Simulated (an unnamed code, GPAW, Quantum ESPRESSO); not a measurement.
# Angle-resolved view of monolayer T-HfTe2, part 3 of 7

Wanted: the bands by layer, the work function or ionisation potential, and valence spectra of monolayer T-HfTe2.

What experiments report for this system:
- Band energy, lower Te 5p valence band against Fermi level: -0.57 eV (ARPES; single layer grown by MBE on HOPG; 10 K; Measured in the low-temperature CDW state, relative to the Fermi level rather than the valence band top; passing remark). “Observation of possible excitonic charge density waves and metal-insulator transitions in atomically thin semimetals”, 2024, arxiv:2401.13886.

unnamed code, Quantum ESPRESSO 7.5 and GPAW 26.7.0; DFT, PBEsol, plane-wave PAW, default files, scalar-relativistic (the session's first sound run).

So far, work function, upper face (eV): step 3 (relaxing the atoms) 4.76.

## (4) Bands by layer (continued)

From the Fermi level. Table of planar mean, electrostatic potential by z:

z (Å), planar mean, electrostatic potential (eV) and a bar from the least value:
```
      0.0       4.76 ##############################
      0.5       4.76 ##############################
      1.0       4.76 ##############################
      1.5       4.76 ##############################
      2.0       4.76 ##############################
      2.5       4.76 ##############################
      3.0       4.76 ##############################
      3.5       4.76 ##############################
      4.0       4.76 ##############################
      4.5       4.75 ##############################
      5.0       4.71 ##############################
      5.5       4.54 ##############################
      6.0       3.80 ############################
      6.5       0.66 #####################
      7.0      -1.43 ################
      7.5       0.70 #####################
      8.0      -3.78 ###########
      8.5      -5.14 ########
      9.0      -8.80 
      9.5      -8.69 
     10.0      -5.02 ########
     10.5      -3.66 ###########
     11.0       0.75 #####################
     11.5      -1.56 ################
     12.0       0.88 #####################
     12.5       3.86 ############################
     13.0       4.55 ##############################
     13.5       4.71 ##############################
     14.0       4.75 ##############################
     14.5       4.76 ##############################
     15.0       4.76 ##############################
     15.5       4.76 ##############################
     16.0       4.76 ##############################
     16.5       4.76 ##############################
     17.0       4.76 ##############################
     17.5       4.76 ##############################
     18.0       4.76 ##############################
```

Shapes are the site's partial DOS without matrix elements, which overweights lines from ligand s bands. Table of intensity, Hf L-beta5 by emission energy less the core level's binding energy, zero at the Fermi level; read off at these points:

```csv
emission energy less the core level's binding energy (eV),"intensity, Hf L-beta5 (% of the unpolarised maximum)"
-14.00,11.2
-13.50,12.7
-13.00,14.6
-12.50,16.6
-12.00,18.8
-11.50,20.9
-11.00,22.7
-10.50,23.9
-10.00,24.7
-9.50,25.3
-9.00,26.0
-8.50,27.1
-8.00,28.9
-7.50,31.7
-7.00,35.6
-6.50,40.7
-6.00,47.2
-5.50,55.0
-5.00,63.9
-4.50,73.3
-4.00,82.7
-3.50,91.0
-3.00,97.1
-2.50,99.9
-2.38,100.0
-2.00,98.6
-1.50,93.4
-1.00,85.0
-0.50,74.9
0.00,64.4
0.50,54.3
1.00,45.4
```

Sums over each group's atoms; left-over states aren't shared out by site. Site centres, by row:

```csv
group,element,shell,occupied states,centre of occupied part (eV),centre up to the window's top (eV)
layer 1,Te,5s,1.79,-10.17,-9.539
layer 1,Te,5p,4.231,-2.647,-1.391
layer 1,Te,4d,0.002243,-3.208,0.06158
layer 2,Hf,6s,0.6603,-7.202,-2.309
layer 2,Hf,5d,3.057,-3.427,0.5011
layer 2,Hf,4f,14,-12.48,-12.48
layer 3,Te,5s,1.79,-10.17,-9.539
layer 3,Te,5p,4.231,-2.647,-1.391
layer 3,Te,4d,0.002243,-3.208,0.06158
```

Shapes are the site's partial DOS without matrix elements, which overweights lines from ligand s bands. Emission peaks, by row:

```csv
line,energy (eV),height (%)
Hf L-beta5,-2.4,100
```

Table of broadened DOS, unweighted empty DOS by E, zero at the Fermi level; read off at these points:

```
E (eV)  broadened DOS, unweighted empty DOS (states/eV/cell)
 -0.93                                                5.3e-6
 -0.72                                                2.4e-4
 -0.42                                                0.0154
 -0.23                                                0.0991
 -0.03                                                 0.348
  0.07                                                 0.542
  0.28                                                 0.984
  0.47                                                  1.32
  0.78                                                  1.60
  0.88                                                  1.66
  0.97                                                  1.65
  1.18                                                  1.42
  1.48                                                  1.53
  1.68                                                  1.97
  1.98                                                  2.17
  2.17                                                  2.16
  2.38                                                  2.20
  2.67                                                  2.63
  2.88                                                  2.86
  3.08                                                  2.59
  3.38                                                  2.59
  3.58                                                  2.93
  3.88                                                  2.59
  4.08                                                  2.59
```

Recipe: projected DOS times atomic cross section and asymmetry factor (unpolarised light, 54.7° from the beam), occupied states only, Fermi edge at 77 K, a Lorentzian width of 0.05 eV growing by 0.08 eV per eV of binding energy, and a resolution of 0.15 eV. Each atom is damped by exp[−depth/(λ cos θ)], θ = 0° from the normal, λ from the universal curve. Curves are cut 10 eV under the photon energy, above any shell that the free atom's threshold puts out of reach, or at the lower edge of the window: 11.2 eV at 21.2 eV, 14.5 eV at 40.8 eV, 14.5 eV at 1486.7 eV and 14.5 eV at 5950 eV. A star in tables and legends marks shells that hold the states left over by the projection (0.5 % of the filled ones), a stand-in for orbitals that the files don't project on. Matrix elements of the solid and inelastic losses aren't modelled, nor non-dipole terms, which matter above 3 keV.

Share of each shell in the spectrum's area (%), by photon energy:

| shell | 21.2 eV | 40.8 eV | 1486.7 eV | 5950 eV |
| --- | --- | --- | --- | --- |
| Te 5s | 0.4 | 3.4 | 2.7 | 18.7 |
| Te 5p | 46.5 | 23.2 | 4.7 | 22.3 |
| Hf 5d | 52.9 | 55.1 | 2.7 | 8.1 |
| Hf 4f | 0.0 | 18.1 | 89.8 | 49.8 |

Regions along c: top from 10.6 to 15.0 Å, middle from 8.6 to 9.8 Å.

States with weight above 0.08 nearest the zero at K of the zone, within the window kept, -5.2 to 1.2 eV (levels that the program groups as degenerate share a row):

| E (eV) | weight, total | weight, top | weight, middle |
| --- | --- | --- | --- |
| -4.30 | 1.00 | 0.29 | 0.09 |
| -3.78 | 2.00 | 0.54 | 0.30 |
| -2.64 | 1.00 | 0.38 | 0.03 |
| -2.22 | 2.00 | 0.51 | 0.52 |

States with weight above 0.08 nearest the zero at Γ of the zone, within the window kept, -5.2 to 1.2 eV (levels that the program groups as degenerate share a row):

| E (eV) | weight, total | weight, top | weight, middle |
| --- | --- | --- | --- |
| -4.74 | 1.00 | 0.24 | 0.36 |
| -1.77 | 2.00 | 0.31 | 0.74 |
| -1.61 | 1.00 | 0.31 | 0.09 |
| 0.77 | 2.00 | 0.72 | 0.07 |
| 0.91 | 1.00 | 0.19 | 0.26 |
| 1.12 | 2.00 | 0.12 | 0.99 |

States with weight above 0.08 nearest the zero at M of the zone, within the window kept, -5.2 to 1.2 eV (levels that the program groups as degenerate share a row):

```
E (eV)  weight, total  weight, top  weight, middle
 -5.22           1.00         0.27            0.14
 -3.89           1.00         0.34            0.09
 -2.72           1.00         0.24            0.30
 -2.06           1.00         0.23            0.16
 -1.86           1.00         0.29            0.20
 -0.77           1.00         0.33            0.08
 -0.11           1.00         0.16            0.33
```

The largest force component on a free atom is 0.062 eV/Å. The relaxation held a dispersion term that this run leaves out, so the two needn't agree; the term doesn't enter the levels. At the Fermi level the DOS is 0.72 states/eV a cell, and on the broadened curves Hf 5d holds 67 % of the total there.

## (5) With spin–orbit coupling

This step: DFT, PBEsol, plane-wave PAW, default files, with spin-orbit coupling (unnamed code).

Spin–orbit coupling splits and shifts levels of heavy atoms, so the bands are solved again with spinors.

input.yaml reads:

```yaml
crystal:
  lattice:
    - [3.8210936723, 0.0, 0.0]
    - [-1.9105468361, 3.3091641904, 0.0]
    - [0.0, 0.0, 18.4782157384]
  atoms:
    - { symbol: Te, position: [0.3333333333, 0.6666666667, 0.5974670632] }
    - { symbol: Hf, position: [0.0, 0.0, 0.5] }
    - { symbol: Te, position: [0.6666666667, 0.3333333333, 0.4025329368] }
kpoints:
  mp_grid: { grid: [12, 12, 1] }
  band_path:
    path:
      - [0.3333333333333, 0.3333333333333, 0.0]
      - [0.0, 0.0, 0.0]
      - [0.5, 0.0, 0.0]
      - [0.3333333333333, 0.3333333333333, 0.0]
    npoints: 20
scf:
  occupations: { method: fermi_dirac, width: 0.05 }
  n_extra_bands: 16
hamiltonian:
  xc: pbesol
  pseudopotentials: { kind: paw_fr }
output:
  forces: true
  write_potential: true
  volumetric_format: []
  fatbands: true
magnetization:
  noncollinear: true
  spin_orbit: true
```

Started as:

```sh
$ dft run input.yaml --threads 4 --pin off --max-ram 12288MiB --backend cpu --events-out ev --progress --plain --runs-dir out
```

Numbers of over 12 decimals in the logs are rounded to 6 here.

Output:

```text
[...]
non-collinear run that drives no moment, with spin-orbit: no starting moment large enough to seed its density (crystal.atoms[].spin), no starting occupations that ask for one, no magnetisation constraint and no magnetic field, so the semilocal B_xc is pinned to zero
Crystal: 3 atoms, lattice volume = 233.650 Å³
Basis set: ecut = 420 eV, 4561 PW (Γ), exchange–correlation on 54×54×250 points (8 copies of the dense FFT grid, shifted against one another)
Bands: 74, of which v1, the nominal top of the filled ones, is band 58 counted from 1 (57 counted from 0)
Symmetry: 12 space group operations + 12 with time reversal
[...]
k-points: 19 of 144
Projection manifold: j_resolved (fully-relativistic pseudo-atomic orbitals)
[...]
SCF iter   1: F=—  HF=-29427.199289 eV  |F-HF|=—  |Δ(HF+E_count)|=         —  Δρ=1.68e-2  dr2=1.03e0  dr2_m=0.00e0 (ungated)  ethr=1.73e-3  |M|=0.00e0 ∫|m|=0.00e0 μB  |m|>n=0.0e0 m-floor=0.0e0 τ_xc=0.0e0  β_m=1.00  ⟨swp⟩=3.6  Hψ=4498  notcnv=0  defer=2
[...]
spin=Noncollinear: LDOS preconditioning applied to the charge; magnetization (m_x, m_y, m_z) channels mix plain (no charge-response kernel on spin).
SCF iter   2: F=—  HF=-29427.247679 eV  |F-HF|=—  |Δ(HF+E_count)|=   4.84e-2  Δρ=1.25e-2  dr2=1.31e0  dr2_m=0.00e0 (ungated)  ethr=1.73e-3  |M|=0.00e0 ∫|m|=0.00e0 μB  |m|>n=0.0e0 m-floor=0.0e0 τ_xc=0.0e0  β_m=0.78  ⟨swp⟩=4.5  Hψ=2056  notcnv=0  defer=116
[...]
SCF iter   8: F=-29426.901364 eV  HF=-29426.901364 eV  |F-HF|=1.52e-7  |Δ(HF+E_count)|=   2.15e-6  Δρ=4.52e-6  dr2=3.14e-8  dr2_m=0.00e0 (ungated)  ethr=1.72e-10  |M|=0.00e0 ∫|m|=0.00e0 μB  |m|>n=0.0e0 m-floor=0.0e0 τ_xc=0.0e0  ⟨swp⟩=22.4  Hψ=6438  notcnv=0
SCF 1 converged in 8 iterations: F = -29426.901364 eV  dr2 = 3.14e-8
[...]
SCF converged after 8 iterations
Magnetization: |M| = 0.0000 μB,  M = (+0.0000, +0.0000, +0.0000) μB
Absolute magnetization: 0.0000 μB (∫|m|)
  site 0: m = (+0.0000, +0.0000, +0.0000) μB, |m| = 0.0000 μB  (R = 1.17 Å)
  site 1: m = (+0.0000, +0.0000, +0.0000) μB, |m| = 0.0000 μB  (R = 1.17 Å)
  site 2: m = (+0.0000, +0.0000, +0.0000) μB, |m| = 0.0000 μB  (R = 1.17 Å)
Free energy (F): -29426.901364 eV
[...]
Internal energy: -29426.895581 eV  (E = F + TS)
E sigma→0 (E₀):  -29426.898472 eV
Entropy (-TS):   -0.005784 eV (-1.928 meV/atom)
Fermi energy:    1.392776 eV
[...]
--- Forces (eV/Å), atoms counted from 1 ---
  atom   1  Te    -0.00000000     0.00000000     0.05867127
  atom   2  Hf     0.00000000    -0.00000000     0.00000000
  atom   3  Te     0.00000000    -0.00000000    -0.05867127
  max |Σ_I F_I| component: 1.73e-18 eV/Å
--- Band table (eV; the first three rows and the last of 19) ---
  k-point 0: bands = [... 54 lower, 1.8195, 1.8195, 2.2106, 2.2106, 2.5167, 2.5167, 2.5249, 2.5249, ... 12 higher]
  k-point 1: bands = [... 54 lower, 1.1648, 1.1648, 1.7474, 1.7474, 2.3156, 2.3156, 2.8535, 2.8535, ... 12 higher]
  k-point 2: bands = [... 54 lower, 0.3667, 0.3667, 1.2056, 1.2056, 2.1190, 2.1190, 3.1940, 3.1940, ... 12 higher]
  k-point 18: bands = [... 54 lower, -0.8378, -0.8378, -0.8280, -0.8280, 3.2646, 3.2646, 3.4406, 3.4406, ... 12 higher]
```

It took 89 s on 4 threads of Arm Neoverse V2, shared host; peak memory 1.7 GiB; 5.8 min of CPU time.

Numbers from this step:

| Quantity | Value |
| --- | --- |
| free energy | -29426.9014 eV |
| energy at zero smearing | -29426.8985 eV |
| smearing term TS | 0.005784 eV |
| Fermi energy | 1.393 eV |
| work function, upper face | 4.721 eV |
| work function, lower face | 4.721 eV |

The electronic bands at the labelled points (eV, zero at the Fermi level; # counts the bands kept):

| point | #9 | #10 | #11 | #12 | #13 | #14 | #15 | #16 |
| --- | --- | --- | --- | --- | --- | --- | --- | --- |
| K | -2.23 | -2.23 | -2.22 | -2.22 | 1.87 | 1.87 | 2.05 | 2.05 |
| halfway | -1.80 | -1.80 | -1.00 | -1.00 | 1.09 | 1.09 | 1.59 | 1.59 |
| Γ | 0.43 | 0.43 | 0.82 | 0.82 | 1.12 | 1.12 | 1.13 | 1.13 |
| halfway | -1.29 | -1.29 | -0.52 | -0.52 | 0.38 | 0.38 | 2.09 | 2.09 |
| M | -1.99 | -1.99 | -0.72 | -0.72 | -0.11 | -0.11 | 2.83 | 2.83 |
| halfway | -2.32 | -2.32 | -1.83 | -1.83 | 0.93 | 0.93 | 2.63 | 2.63 |
| K | -2.23 | -2.23 | -2.22 | -2.22 | 1.87 | 1.87 | 2.05 | 2.05 |

Side by side:

```
                      quantity  this run  base run  difference
work function, upper face (eV)    4.7215    4.7611     -0.0396
work function, lower face (eV)    4.7215    4.7611     -0.0396
```

One result that differs is the work function, upper face, 4.72 eV against 4.76 eV.

(Part 3 of 7 ends here.)

[Logs are printed without paths, hosts, clocks, repeated set-up lines and the standing remarks that a program may print on its own settings, such as how far it seeks lower states.]

[Hosts, paths, dates, database ids (printed as entryN), source tags and the programs' standing remarks are cut or masked in the printed files.]

[Maps of the electrostatic potential energy from the unnamed code leave out the sawtooth potential of an applied field or a dipole correction, so their vacuum need not be flat; work functions include it.]
